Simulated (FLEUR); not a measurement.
# GdAg: one coupling from two orders, and a test

Can a spin model with one coupling foretell the energy of a further order of GdAg?

Calculated with FLEUR MaX-R8.1; PBE with U = 6.7 eV, J = 0.7 eV on Gd f; all-electron FLAPW, Dirac cores, scalar-relativistic bands.

### 1. The structure

It takes space group Pm-3m (No. 221, cubic). The conventional cell has a = 3.653 Å, b = 3.653 Å, c = 3.653 Å, α = 90.00°, β = 90.00°, γ = 90.00°. Nearest to Gd lie 8 Ag at 3.16 Å. Nearest to Ag lie 8 Gd at 3.16 Å. Farther neighbours are not listed.

As a file:

```cif
data_structure
_symmetry_space_group_name_H-M 'P 1'
_symmetry_Int_Tables_number 1
_cell_length_a 3.6530
_cell_length_b 3.6530
_cell_length_c 3.6530
_cell_angle_alpha 90.000
_cell_angle_beta 90.000
_cell_angle_gamma 90.000
_cell_volume 48.75
loop_
_atom_site_label
_atom_site_type_symbol
_atom_site_fract_x
_atom_site_fract_y
_atom_site_fract_z
_atom_site_occupancy
Gd1 Gd 0.50000 0.50000 0.50000 1
Ag2 Ag 0.00000 0.00000 0.00000 1
```

### 2. The parallel order

All energies count from this run. A Hubbard U acts on the open shell, since semilocal functionals spread its electrons too much.

The file n_mmp_mat seeds the f occupations with whole cubic orbitals by Hund's first rule, so that the U acts from the first pass. inpgen writes inp.xml from crystal.txt; cutoffs, mixing, functional, smearing and local orbitals are then set in the file. The k list default-1 (kpts.xml, not shown) is a Γ-centred 6×6×6 mesh; where the ranks do not divide the number of points, some are split in two of half the weight.

Contents of inp.xml:

```
<?xml version="1.0" encoding="UTF-8" standalone="no"?>
<fleurInput fleurInputVersion="0.39">
   <comment>
      GdAg
   </comment>
   <calculationSetup>
      <cutoffs Kmax="3.6" Gmax="10.8" GmaxXC="10.8" numbands="0"/>
      <scfLoop itmax="130" minDistance="0.0001" maxIterBroyd="15" imix="Anderson" alpha="0.05" precondParam="0.0" spinf="2.0" sdNocoIR="T"/>
      <coreElectrons ctail="T" frcor="F" kcrel="0" coretail_lmax="0"/>
      <xcFunctional name="pbe" relativisticCorrections="F"/>
      <magnetism jspins="2"/>
      <soc l_soc="F" theta="0.0" phi="0.0" spav="F"/>
      <expertModes spex="0" secvar="F"/>
      <geometryOptimization l_f="F" forcealpha="1.0" forcemix="BFGS" epsdisp="0.00001" epsforce="0.00001"/>
      <ldaU l_linMix="F" mixParam="0.05" spinf="1.0"/>
   </calculationSetup>
   <cell>
      <bzIntegration valenceElectrons="35.0" mode="hist" fermiSmearingEnergy="0.00110248">
         <kPointListSelection listName="default-1"/>
         <xi:include xmlns:xi="http://www.w3.org/2001/XInclude" href="kpts.xml"> </xi:include>
      </bzIntegration>
      <xi:include xmlns:xi="http://www.w3.org/2001/XInclude" href="sym.xml"> </xi:include>
      <bulkLattice scale="1.0">
         <bravaisMatrix>
            <row-1>    6.9031695331637994     0.0000000000000000     0.0000000000000000</row-1>
            <row-2>    0.0000000000000000     6.9031695331637994     0.0000000000000000</row-2>
            <row-3>    0.0000000000000000     0.0000000000000000     6.9031695331637994</row-3>
         </bravaisMatrix>
      </bulkLattice>
   </cell>
   <atomSpecies>
      <species name="Gadolinium7.001" element="Gd" atomicNumber="64">
         <mtSphere radius="2.8" gridPoints="925" logIncrement="0.014"/>
         <atomicCutoffs lmax="10" lnonsphr="8"/>
         <electronConfig flipSpins="F">
            <coreConfig>(1s1/2) (2s1/2) (2p1/2) (2p3/2) (3s1/2) (3p1/2) (3p3/2) (4s1/2) (3d3/2) (3d5/2) (4p1/2) (4p3/2) (4d3/2) (4d5/2)</coreConfig>
            <valenceConfig>(5s1/2) (5p1/2) (5p3/2) (6s1/2) (4f5/2) (4f7/2) (5d3/2) (5d5/2)</valenceConfig>
            <stateOccupation state="(4f5/2)" spinUp="2.5005" spinDown="0.4995"/>
            <stateOccupation state="(4f7/2)" spinUp="4.0" spinDown="0.0"/>
            <stateOccupation state="(5d3/2)" spinUp="0.4" spinDown="0.0"/>
            <stateOccupation state="(5d5/2)" spinUp="0.6" spinDown="0.0"/>
         </electronConfig>
         <energyParameters s="6" p="6" d="5" f="4"/>
         <ldaU l="3" U="6.7" J="0.7" l_amf="F"/>
         <lo type="SCLO" l="0" n="5" eDeriv="0"/>
         <lo type="SCLO" l="1" n="5" eDeriv="0"/>
      </species>
      <species name="Silver (Ag)" element="Ag" atomicNumber="47">
         <mtSphere radius="2.8" gridPoints="925" logIncrement="0.014"/>
         <atomicCutoffs lmax="10" lnonsphr="8"/>
         <electronConfig flipSpins="F">
            <coreConfig>(1s1/2) (2s1/2) (2p1/2) (2p3/2) (3s1/2) (3p1/2) (3p3/2) (4s1/2) (3d3/2) (3d5/2)</coreConfig>
            <valenceConfig>(4p1/2) (4p3/2) (5s1/2) (4d3/2) (4d5/2)</valenceConfig>
            <stateOccupation state="(5s1/2)" spinUp="0.500000" spinDown="0.500000"/>
         </electronConfig>
         <energyParameters s="5" p="5" d="4" f="4"/>
         <lo type="SCLO" l="1" n="4" eDeriv="0"/>
      </species>
   </atomSpecies>
   <atomGroups>
      <atomGroup species="Gadolinium7.001">
         <relPos label="                   1">1.000/2.000 1.000/2.000 1.000/2.000</relPos>
         <force calculate="T" relaxXYZ="TTT"/>
      </atomGroup>
      <atomGroup species="Silver (Ag)">
         <relPos label="                   2">.0000000000 .0000000000 .0000000000</relPos>
         <force calculate="T" relaxXYZ="TTT"/>
      </atomGroup>
   </atomGroups>
   <output dos="F" band="F" slice="F">
      <bandDOS minEnergy="-.5*Htr" maxEnergy="0.5*Htr" sigma="0.015" storeEVData="T"/>
      <plotting iplot="0" polar="F">
         <plot TwoD="T" vec1="  1.0  0.0  0.0" vec2="  0.0  1.0  0.0" vec3="  0.0  0.0  1.0" zero="  0.0  0.0  0.0" file="plot"/>
      </plotting>
      <moessbauerParams electricFieldGradient="F" isomerShift="F" coreHyperfine="F" valenceHyperfine="F"/>
   </output>
</fleurInput>
```

Contents of crystal.txt:

```
GdAg
&input film=F cartesian=F /
3.65300000000  0.00000000000  0.00000000000
0.00000000000  3.65300000000  0.00000000000
0.00000000000  0.00000000000  3.65300000000
1.8897261246
1.0 1.0 1.0

2
64 0.50000000000  0.50000000000  0.50000000000 : 7.001
47 0.00000000000  0.00000000000  0.00000000000

&kpt div1=6 div2=6 div3=6 gamma=T /
```

Started as:

```
$ OMP_NUM_THREADS=1 inpgen -f crystal.txt > inpgen.log  # inp.xml is then edited as shown
$ OMP_NUM_THREADS=1 mpirun -n 4 fleur_MPI > fleur.log
```

The log of the run:

```text
Welcome to FLEUR        (www.flapw.de)
      MaX-Release 8.1          (www.max-centre.eu)

 ========== k-point set info ==========
 Selected k-point list: default-1
 k-point list type: mesh
 6 x 6 x 6
 Number of k points: 20

 [... set-up left out ...]
 Iteration:     1   Distance:      22.92499800 me/bohr^3
 Iteration:     2   Distance:      21.82721494 me/bohr^3
 Iteration:     3   Distance:      14.40965775 me/bohr^3
 Iteration:     4   Distance:       9.38579542 me/bohr^3
 Iteration:     5   Distance:       1.65515871 me/bohr^3
[...]
[... left out ...]
            <freeEnergy value="-16597.8817193066"/>
            <extrapolationTo0K value="-16597.8816015477"/>
         </totalEnergy>
         [... left out ...]
         <ldaUDensityMatrixConvergence>
            <distance spin="1" distance="0.000000"/>
            <distance spin="2" distance="0.000000"/>
         </ldaUDensityMatrixConvergence>
         <densityConvergence units="me/bohr^3">
            <chargeDensity spin="1" distance="0.0000357454"/>
            <chargeDensity spin="2" distance="0.0000307600"/>
            <overallChargeDensity distance="0.0000387866"/>
            <spinDensity distance="0.0000542533"/>
         </densityConvergence>
      </iteration>
```

It took 18 s on 4 MPI ranks of Arm Neoverse V1, shared host; peak memory 0.24 GiB; 73 s of CPU time.

Spin moment in the muffin-tin sphere by atom:

| atom | spin moment in the muffin-tin sphere (μB) |
| --- | --- |
| Gd1 | 7.12 |
| Ag2 | -0.02 |

Read from the output:

| Quantity | Value |
| --- | --- |
| free energy | -451651.3703 eV |
| program's band gap on this mesh (in a metal only a level spacing) | 0.02523 eV |
| magnetization | 7.203 μB |
| final state | ferromagnetic |

After 24 cycles the largest moment stands at 7.12 μB.

### 3. The orders used for the fit

The other orders were run with the same settings, on meshes that hold the same points. Free energies are divided by the number of Gd atoms; q is in fractions of the reciprocal vectors of the first run's cell.

| order | atoms | mesh | free energy (eV) | eV per Gd | largest moment (μB) |
| --- | --- | --- | --- | --- | --- |
| F + | 2 | 6×6×6 | -451651.3703 | -451651.3703 | 7.12 |
| AF q=(0,1/2,1/2) +- | 4 | 6×3×6 | -903302.8064 | -451651.4032 | 7.23 |

### 4. Counting neighbours

With E = −Σ J e_i·e_j over ordered pairs of unit vectors, turning a neighbour from parallel to opposed costs 2J a Gd atom. So an order lies 2 Σ n J over the parallel one, n being the opposed neighbours in each shell.

| shell | distance (Å) | neighbours | opposed in AF q=(0,1/2,1/2) +- | opposed in AF q=(0,0,1/2) +- |
| --- | --- | --- | --- | --- |
| J1 | 3.65 | 6 | 4 | 2 |
| J2 | 5.17 | 12 | 8 | 8 |

Only J1 is kept.

### 5. Solving

```
2 × 4 × J1 = -32.9 meV    (AF q=(0,1/2,1/2) +-)
J1 = -4.11 meV
```

### 6. The test

The couplings now give the orders that were left out:

```
2 × 2 × (-4.11) = -16.4 meV    (AF q=(0,0,1/2) +-)
```

The runs themselves:

| order | atoms | mesh | free energy (eV) | eV per Gd | largest moment (μB) | over the parallel order (meV) | foretold (meV) |
| --- | --- | --- | --- | --- | --- | --- | --- |
| AF q=(0,0,1/2) +- | 4 | 6×6×3 | -903302.7821 | -451651.3910 | 7.19 | -20.7 | -16.4 |

### 7. One more shell

One try is to add the next shell, though changing moments can also cause the miss. Both differences then fix both couplings, and no order is left for a test.

```
2 × 4 × J1 + 2 × 8 × J2 = -32.9 meV    (AF q=(0,1/2,1/2) +-)
2 × 2 × J1 + 2 × 8 × J2 = -20.7 meV    (AF q=(0,0,1/2) +-)
J1 = -3.05 meV
J2 = -0.53 meV
```

### 8. Results

| Property | Result |
| --- | --- |
| effective coupling of the reversed pairs, counted on J1 (Gd–Gd at 3.65 Å) | -4.11 meV |
| largest miss on the orders left out | 4.3 meV |
| J1 with two shells | -3.05 meV |
| J2 with two shells | -0.53 meV |

What this shows: The model misses the order left out by 4.3 meV, 13 % of the largest distance from the parallel order, so it holds only roughly. With the next shell added the couplings are J1 = -3.05 and J2 = -0.53 meV, untested. The largest moments of the orders differ by 1.5 % of the greatest. One difference fixes one number: it sums all reversed shells and need not be the coupling of the nearest one, even in sign. The f shell is half filled, so the spin-only picture is fair.

[Logs and program files are shortened in this print: banners, set-up blocks, solver, clock and traceback lines can be left out without a mark of their own.]

[Logs are printed without paths, hosts, clocks, repeated set-up lines and the standing remarks that a program may print on its own settings, such as how far it seeks lower states.]

[Hosts, paths, dates, database ids (printed as entryN), source tags and the programs' standing remarks are cut or masked in the printed files.]

[Where a cell is said to come from a database of computed structures, the database is the Materials Project.]
